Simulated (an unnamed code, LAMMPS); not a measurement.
**Glassy 78SiO2-6Li2O-6CaO-6SrO-3SnO2 (mol %) (92 atoms) in motion**

How do the atoms of glassy 78SiO2-6Li2O-6CaO-6SrO-3SnO2 (mol %) (92 atoms) move, and what local order do they keep?

Calculated with the unnamed code; Kohn-Sham DFT, PBE, PAW (set soft_2), plane waves.

## 1. Set-up

The cell holds 92 atoms: 25 Si, 4 Li, 2 Ca, 2 Sr, 1 Sn and 58 O. Cell: a = 10.789 Å, b = 10.789 Å, c = 10.789 Å, α = 90.0°, β = 90.0°, γ = 90.0°. 92 atoms (25 Si, 4 Li, 2 Ca, 2 Sr, 1 Sn, 58 O) placed at random at 2.57 g/cm³, melted at 4000 K for 10 ps at fixed volume with the Morse and Coulomb pair potential with partial charges (Pedone, Malavasi, Menziani, Cormack and Segre, J. Phys. Chem. B 110, 11780 (2006)). Quenched from 4000 K to 300 K at 10 K/ps and fixed volume, held 10 ps at zero pressure.

What the set-up can't give: The quench rate of 10 K/ps far exceeds what a furnace or splat quench reaches, so expect more defects and frozen-in strain than in a real sample. The network of bonds at the start is that of the classical potential that made the cell, and needn't be the one that DFT or experiment would give. Only the Γ point is sampled, in a cell whose shortest periodic width is 11 Å.

## 2. How the cell was made

A classical potential supplies the starting structure, since it reaches far longer times than DFT.

This step: classical MD, Morse and Coulomb pair potential with partial charges (Pedone, Malavasi, Menziani, Cormack and Segre, J. Phys. Chem. B 110, 11780 (2006)) (LAMMPS 22 Jul 2025 - Update 4).

Input file in.lmp:

```
# melt-quench of Si25Li4Ca2Sr2Sn1O58
units metal
atom_style charge
boundary p p p
region box block 0 10.9555 0 10.9555 0 10.9555
create_box 6 box
mass 1 28.0850   # Si
mass 2 6.9400   # Li
mass 3 40.0780   # Ca
mass 4 87.6200   # Sr
mass 5 118.7100   # Sn
mass 6 15.9990   # O
create_atoms 1 random 25 98583 NULL overlap 1.5 maxtry 2000
create_atoms 2 random 4 98590 NULL overlap 1.5 maxtry 2000
create_atoms 3 random 2 98597 NULL overlap 1.5 maxtry 2000
create_atoms 4 random 2 98604 NULL overlap 1.5 maxtry 2000
create_atoms 5 random 1 98611 NULL overlap 1.5 maxtry 2000
create_atoms 6 random 58 98618 NULL overlap 1.5 maxtry 2000
pair_style hybrid/overlay pedone 5.5 coul/long 8.0
pair_coeff * * coul/long
pair_coeff 1 6 pedone 0.340554 2.006700 2.100000 1   # Si-O
pair_coeff 2 6 pedone 0.001114 3.429506 2.681360 1   # Li-O
pair_coeff 3 6 pedone 0.030211 2.241334 2.923245 5   # Ca-O
pair_coeff 4 6 pedone 0.019623 1.886000 3.328330 3   # Sr-O
pair_coeff 5 6 pedone 0.079400 2.156770 2.633076 3   # Sn-O
pair_coeff 6 6 pedone 0.042395 1.379316 3.618701 22   # O-O
set type 1 charge 2.4
set type 2 charge 0.6
set type 3 charge 1.2
set type 4 charge 1.2
set type 5 charge 2.4
set type 6 charge -1.2
kspace_style pppm 1.0e-4
neigh_modify delay 0 every 1 check yes
# [... 19 lines left out ...]
fix md all nvt temp 4000 300 0.2
run 185000 post no
unfix md
thermo 1666
fix md all npt temp 300 300 0.2 iso 0 0 2
run 5000 post no
unfix md
write_dump all custom glass.dump id type xs ys zs modify sort id
```

Launch:

```sh
lmp -in in.lmp -log none -nocite
```

Numbers of over 12 decimals in the logs are rounded to 6 here.

What it wrote:

```text
LAMMPS (22 Jul 2025 - Update 4)
Created orthogonal box = (0 0 0) to (10.9555 10.9555 10.9555)
Created 25 atoms
Created 4 atoms
Created 2 atoms
Created 2 atoms
Created 1 atoms
Created 58 atoms
PPPM initialization ...
  G vector (1/distance) = 0.38196998
  grid = 12 12 12
  estimated relative force accuracy = 6.0873447e-05
   Step          Time           Temp          PotEng         Press         Density
         0   0              0             -3.1391201      541183.04      2.5660306
       100   0.2            0             -15.662496     -17589.927      2.5660306
       112   0.224          0             -15.704751     -15805.752      2.5660306
Minimization stats:
  Stopping criterion = energy tolerance
  Energy initial, next-to-last, final =
     -3.13912009579817  -15.7032960846094  -15.7047508540983
  Force two-norm initial, final = 307.80094 3.1866602
  Iterations, force evaluations = 112 154
   Step          Time           Temp          PotEng         Press         Density
         0   0              4000          -15.704751      22414.057      2.5660306
       500   1              2081.8827     -15.518896      7424.1014      2.5660306
      1000   2              1863.1027     -15.542472     -3022.8765      2.5660306
   Step          Time           Temp          PotEng         Press         Density
      1000   2              1863.1027     -15.542472     -3022.8765      2.5660306
      1666   3.332          4032.8514     -15.058537      35114.279      2.5660306
      2499   4.998          3671.2077     -15.186482     -2169.0872      2.5660306
      3332   6.664          3164.8492     -15.2601       -21771.591      2.5660306
      4165   8.33           4079.4596     -15.187359      27221.471      2.5660306
      4998   9.996          4303.6685     -15.040901      53662.746      2.5660306
[... 2 lines left out ...]
   Step          Time           Temp          PotEng         Press         Density
[... 12 lines left out ...]
   Step          Time           Temp          PotEng         Press         Density
[... 1 line left out ...]
    191590   383.18         315.93393     -15.822451     -7174.3689      2.664997
    193256   386.512        293.1253      -15.820003      2852.4702      2.6672598
    194922   389.844        321.702       -15.817385     -7619.3739      2.6402741
    196000   392            315.55057     -15.821437      5216.2181      2.6868648
```

## 3. Single point at the start

The forces at the start show how far the geometry lies from a minimum of this functional.

Input file input.yaml:

```yaml
crystal:
  lattice:
    - [10.78874, 0.0, 0.0]
    - [0.0, 10.78874, 0.0]
    - [0.0, 0.0, 10.78874]
  atoms:
    - { symbol: Si, position: [0.90194, 0.14834, 0.47727] }
    - { symbol: Si, position: [0.70661, 0.25258, 0.28925] }
    - { symbol: Si, position: [0.57611, 0.194, 0.04006] }
    - { symbol: Si, position: [0.84461, 0.67084, 0.48695] }
    - { symbol: Si, position: [0.2243, 0.92616, 0.54932] }
    - { symbol: Si, position: [0.33496, 0.1319, 0.19653] }
    - { symbol: Si, position: [0.6115, 0.9854, 0.64108] }
    - { symbol: Si, position: [0.45248, 0.86035, 0.21174] }
    - { symbol: Si, position: [0.19084, 0.72674, 0.19022] }
    - { symbol: Si, position: [0.57855, 0.66825, 0.84601] }
    - { symbol: Si, position: [0.08289, 0.13527, 0.03774] }
    - { symbol: Si, position: [0.83602, 0.69202, 0.98756] }
    - { symbol: Si, position: [0.51108, 0.93858, 0.94247] }
    - { symbol: Si, position: [0.69235, 0.48871, 0.6508] }
    - { symbol: Si, position: [0.48773, 0.78666, 0.47116] }
    - { symbol: Si, position: [0.47262, 0.45529, 0.01312] }
    - { symbol: Si, position: [0.31957, 0.30677, 0.62729] }
    - { symbol: Si, position: [0.11669, 0.66871, 0.92106] }
    - { symbol: Si, position: [0.87857, 0.92031, 0.65057] }
    - { symbol: Si, position: [0.35453, 0.6062, 0.61902] }
    - { symbol: Si, position: [0.12182, 0.67675, 0.46017] }
    - { symbol: Si, position: [0.8927, 0.29979, 0.73101] }
    - { symbol: Si, position: [0.12344, 0.94281, 0.81794] }
    - { symbol: Si, position: [0.17169, 0.19621, 0.42271] }
    - { symbol: Si, position: [0.57, 0.24433, 0.52313] }
    - { symbol: Li, position: [0.34912, 0.08778, 0.79753] }
    - { symbol: Li, position: [0.06489, 0.49865, 0.66326] }
    - { symbol: Li, position: [0.38114, 0.87001, 0.7656] }
    - { symbol: Li, position: [0.2251, 0.93233, 0.05948] }
    - { symbol: Ca, position: [0.67656, 0.58128, 0.24867] }
    - { symbol: Ca, position: [0.8328, 0.02786, 0.93025] }
    - { symbol: Sr, position: [0.86871, 0.36929, 0.06426] }
    - { symbol: Sr, position: [0.89341, 0.90578, 0.23911] }
    - { symbol: Sn, position: [0.18435, 0.37178, 0.8706] }
    - { symbol: O, position: [0.72458, 0.669, 0.89862] }
    - { symbol: O, position: [0.08975, 0.2767, 0.00227] }
    - { symbol: O, position: [0.79652, 0.17111, 0.38095] }
    - { symbol: O, position: [0.80776, 0.4295, 0.72882] }
    - { symbol: O, position: [0.54956, 0.81732, 0.86277] }
    - { symbol: O, position: [0.20656, 0.05208, 0.48232] }
    - { symbol: O, position: [0.45147, 0.18281, 0.12686] }
    - { symbol: O, position: [0.20372, 0.27928, 0.54271] }
    - { symbol: O, position: [0.10977, 0.04779, 0.91455] }
    - { symbol: O, position: [0.42929, 0.23391, 0.56343] }
    - { symbol: O, position: [0.16289, 0.67085, 0.3216] }
    - { symbol: O, position: [0.38078, 0.69288, 0.72849] }
    - { symbol: O, position: [0.21418, 0.10668, 0.11392] }
    - { symbol: O, position: [0.76445, 0.38477, 0.28235] }
    - { symbol: O, position: [0.15045, 0.80998, 0.88223] }
    - { symbol: O, position: [0.80432, 0.73138, 0.36623] }
    - { symbol: O, position: [0.5695, 0.32707, 0.97951] }
    - { symbol: O, position: [0.02874, 0.19362, 0.40893] }
    - { symbol: O, position: [0.5095, 0.57264, 0.93599] }
    - { symbol: O, position: [0.60487, 0.5808, 0.72613] }
    - { symbol: O, position: [0.85531, 0.21164, 0.84537] }
    - { symbol: O, position: [0.7492, 0.97237, 0.70282] }
    - { symbol: O, position: [0.33098, 0.77189, 0.18535] }
    - { symbol: O, position: [0.91244, 0.01651, 0.53943] }
    - { symbol: O, position: [0.4973, 0.48726, 0.15574] }
    - { symbol: O, position: [0.21336, 0.6162, 0.55366] }
    - { symbol: O, position: [0.21725, 0.94628, 0.69776] }
    - { symbol: O, position: [0.15694, 0.55064, 0.82925] }
    - { symbol: O, position: [0.52133, 0.81294, 0.32671] }
    - { symbol: O, position: [0.33737, 0.40365, 0.97763] }
    - { symbol: O, position: [0.35653, 0.86659, 0.50764] }
    - { symbol: O, position: [0.59261, 0.06698, 0.96385] }
    - { symbol: O, position: [0.83959, 0.83293, 0.0142] }
    - { symbol: O, position: [0.98571, 0.6142, 0.48566] }
    - { symbol: O, position: [0.68682, 0.20117, 0.14529] }
    - { symbol: O, position: [0.86644, 0.78741, 0.59338] }
    - { symbol: O, position: [0.38756, 0.99482, 0.24288] }
    - { symbol: O, position: [0.16262, 0.6457, 0.0656] }
    - { symbol: O, position: [0.8246, 0.59758, 0.09962] }
    - { symbol: O, position: [0.57582, 0.24313, 0.36806] }
    - { symbol: O, position: [0.0327, 0.34628, 0.76432] }
    - { symbol: O, position: [0.44493, 0.65452, 0.50837] }
    - { symbol: O, position: [0.96738, 0.65869, 0.92308] }
    - { symbol: O, position: [0.62604, 0.36847, 0.58538] }
    [... 8 atom lines left out ...]
    - { symbol: O, position: [0.35583, 0.45162, 0.63074] }
    - { symbol: O, position: [0.28187, 0.26227, 0.76186] }
    - { symbol: O, position: [0.12486, 0.82438, 0.49926] }
    - { symbol: O, position: [0.88863, 0.23301, 0.60128] }
    - { symbol: O, position: [0.11259, 0.85254, 0.18213] }
    - { symbol: O, position: [0.58644, 0.86344, 0.55438] }
kpoints:
  mp_grid: { grid: [1, 1, 1] }
hamiltonian:
  xc: pbe
scf:
  occupations: { method: gaussian, width: 0.05 }
output:
  forces: true
```

Launch:

```sh
dft run input.yaml --threads 4 --pin off --max-ram 8192MiB --backend cpu --events-out ev --progress --plain --runs-dir out
```

What it wrote:

```text
Engine: dft, aarch64-unknown-linux-gnu
Pseudopotentials: kind: paw
Pseudopotential: Si, paw, valence charge 4, recommended cutoff 420 eV (normal), Si.paw
Pseudopotential: Li, paw, valence charge 3, recommended cutoff 420 eV (normal), Li.paw
Pseudopotential: Ca, paw, valence charge 10, recommended cutoff 420 eV (normal), Ca.paw
Pseudopotential: Sr, paw, valence charge 10, recommended cutoff 420 eV (normal), Sr.paw
Pseudopotential: Sn, paw, valence charge 14, recommended cutoff 420 eV (normal), Sn.paw
Pseudopotential: O, paw, valence charge 6, recommended cutoff 420 eV (normal), O.paw
[... 5 lines on functional and potentials left out ...]
Crystal: 92 atoms, lattice volume = 1255.776 Å³
Basis set: ecut = 420 eV, 24573 PW (Γ), exchange–correlation on 150×150×150 points (8 copies of the dense FFT grid, shifted against one another)
Bands: 349, of which v1, the nominal top of the filled ones, is band 257 counted from 1 (256 counted from 0)
Symmetry: 1 space group operations
Space group: P1 (ITA 1), of the structure as read, at distance tolerance 1.1e-4 Å
k-points: 1
[... 13 lines on functional and potentials left out ...]
Initial density: superposition of atomic densities (neutral atoms: chi_scale 0, normalization atom), corrected by the library's trained network
Initial wavefunctions: pseudopotential atomic-orbital guess
Functional: x = pbe(κ = 0.804, μ = 0.219515), c = pbe(β = 0.066725)
SCF iter   1: F=—  HF=-66465.253507 eV  |F-HF|=—  |Δ(HF+E_count)|=         —  Δρ=2.35e-3  dr2=1.21e-1  ethr=1.77e-3  ⟨swp⟩=7.0  Hψ=1809  notcnv=0  defer=74
preconditioner: auto → Resta (q_TF=auto, 2.351 Å⁻¹)  ε∞=3.1  [insulator: Δε(μ)=2.594 eV  Ē_g=16.160 eV  σ=0.050 eV  W_gap=1.00  n_scr=256 (ndim 8)  ℏωp=23.4 eV  f_vac=0.160  D(μ)=0.00/eV (n_scr^D=0)  ε∞_Penn≈3.1]
SCF iter   2: F=—  HF=-66465.244406 eV  |F-HF|=—  |Δ(HF+E_count)|=   9.10e-3  Δρ=1.27e-3  dr2=2.79e-2  ethr=2.35e-5  ⟨swp⟩=3.0  Hψ=587  notcnv=0  defer=83
SCF iter   3: F=—  HF=-66465.243080 eV  |F-HF|=—  |Δ(HF+E_count)|=   1.33e-3  Δρ=5.95e-4  dr2=8.09e-3  ethr=5.42e-6  ⟨swp⟩=2.0  Hψ=454  notcnv=0  defer=32
automatic band count: iteration 3 solves 298 bands in place of 349: the levels show a gap, and the empty bands left out lie too high to hold charge; the band table lists the bands solved (type scf.n_extra_bands for more)
SCF iter   4: F=—  HF=-66465.241788 eV  |F-HF|=—  |Δ(HF+E_count)|=   1.29e-3  Δρ=2.24e-4  dr2=7.32e-4  ethr=1.57e-6  ⟨swp⟩=3.0  Hψ=454  notcnv=0  defer=32
SCF iter   5: F=—  HF=-66465.241771 eV  |F-HF|=—  |Δ(HF+E_count)|=   1.66e-5  Δρ=1.26e-4  dr2=1.87e-4  ethr=1.42e-7  ⟨swp⟩=3.0  Hψ=454  notcnv=0  defer=32
SCF iter   6: F=—  HF=-66465.241757 eV  |F-HF|=—  |Δ(HF+E_count)|=   1.45e-5  Δρ=3.27e-5  dr2=1.42e-5  ethr=3.63e-8  ⟨swp⟩=3.0  Hψ=443  notcnv=0  defer=32
SCF iter   7: F=—  HF=-66465.240235 eV  |F-HF|=—  |Δ(HF+E_count)|=   1.52e-3  Δρ=1.70e-5  dr2=3.19e-6  ethr=2.77e-9  ⟨swp⟩=2.0  Hψ=553  notcnv=0  defer=32
SCF iter   8: F=—  HF=-66465.240236 eV  |F-HF|=—  |Δ(HF+E_count)|=   9.90e-7  Δρ=6.87e-6  dr2=5.67e-7  ethr=6.21e-10  ⟨swp⟩=2.0  Hψ=455  notcnv=0  defer=32
SCF iter   9: F=-66465.240236 eV  HF=-66465.240236 eV  |F-HF|=2.62e-10  |Δ(HF+E_count)|=   1.34e-7  Δρ=2.40e-6  dr2=6.97e-8  ethr=1.95e-11  ⟨swp⟩=3.0  Hψ=1208  notcnv=0
SCF 1 converged in 9 iterations: F = -66465.240236 eV  dr2 = 6.97e-8
  greatest PAW one-centre occupation: 1.000 electrons in one spin orbital (limit 2), on the Li atom at site 27 (counted from 0), in its partial waves of l = 0
SCF converged after 9 iterations
Free energy (F): -66465.240236 eV
Harris-Foulkes:  -66465.240236 eV  (|F-HF|=2.62e-10)
Internal energy: -66465.240236 eV  (E = F + TS)
E sigma→0 (E₀):  -66465.240236 eV
Fermi energy:    5.675386 eV
--- Per-component energies (eV) ---
  E_band       = -2897.499212
  E_kinetic    = 12823.675336
  E_local      = -36853.593472  (includes V_loc(G=0)·N_el)
  E_nonlocal   = 3768.004802
  E_hartree    = 13860.700676
  E_xc         = -6757.518439
  E_vxc        = -7517.420911  (∫ρ·V_xc dr)
  E_paw        = -33388.223864  (= ΣΔE_a)
  E_vpaw       = -2839.716359  (= ΣTr[D̂ρ^β])
  E_aug_tail   = 0.148932  (compensation charges beyond the density's cutoff)
  E_ewald      = -19918.434208
  E_smearing   = -0.000000  (= −TS)
  E_closure    = -0.000000  (closes the sum)
  Σ components = -66465.240236   (vs F -66465.240236, Δ=0.00e0)
--- Forces (eV/Å), atoms counted from 1 ---
  atom   1  Si     1.15951883     1.98288076     2.18132679
  atom   2  Si    -1.62569630     0.25052628     0.83090382
  atom   3  Si    -1.85362439     0.79543732     2.44339900
  atom   4  Si     1.82264624     2.08172065     3.26748921
  atom   5  Si     1.15222843    -1.91981988    -2.59121996
  atom   6  Si    -0.35174783    -1.73077832     2.09246913
  atom   7  Si    -0.22895899    -0.69051808    -0.72285704
  atom   8  Si    -5.02420413     1.91334132    -2.17608005
  atom   9  Si    -0.84661949     2.31375881    -1.63728735
  atom  10  Si     1.48735706    -0.60952157     1.24062305
  atom  11  Si     1.47699831    -0.59064368     1.73621953
  atom  12  Si     0.62273261    -0.86256159     0.33692584
  atom  13  Si    -0.27105637    -0.99187658     2.19162374
  atom  14  Si     0.43261359    -0.93768544     0.20946599
[...]
atom  91  O     -1.41259803     0.82294253    -0.43623861
  atom  92  O      1.12105232    -0.79217731    -0.45283995
  max |Σ_I F_I| component: 1.16e-4 eV/Å
```

Run time: 11 s. Hardware: 4 threads of Arm Neoverse V2, shared host; peak memory 1.6 GiB; 41 s of CPU time.

The run gave:

```
free energy            : -66465.2402 eV
free energy per atom   : -722.4483 eV/atom
SCF cycles             : 9
r.m.s. force component : 1.365 eV/Å
longest force          : 5.8 eV/Å
Fermi energy           : 5.675 eV
```

The r.m.s. force component of 1.4 eV/Å sets the starting point.

Length of the force by element:

| element | coordination | atoms | mean length of the force (eV/Å) | spread | least | most |
| --- | --- | --- | --- | --- | --- | --- |
| Ca | all | 2 | 0.738 | 0.297 | 0.441 | 1.04 |
| Li | all | 4 | 0.648 | 0.220 | 0.359 | 0.974 |
| O | all | 58 | 1.95 | 0.928 | 0.348 | 4.72 |
| Si | all | 25 | 2.79 | 1.26 | 1.03 | 5.80 |
| Sn | all | 1 | 2.29 | 0 | 2.29 | 2.29 |
| Sr | all | 2 | 0.899 | 0.473 | 0.427 | 1.37 |

(Part 1 of 3 ends here.)

[Logs are printed without paths, hosts, clocks, repeated set-up lines and the standing remarks that a program may print on its own settings, such as how far it seeks lower states.]

[Hosts, paths, dates, database ids (printed as entryN), source tags and the programs' standing remarks are cut or masked in the printed files.]
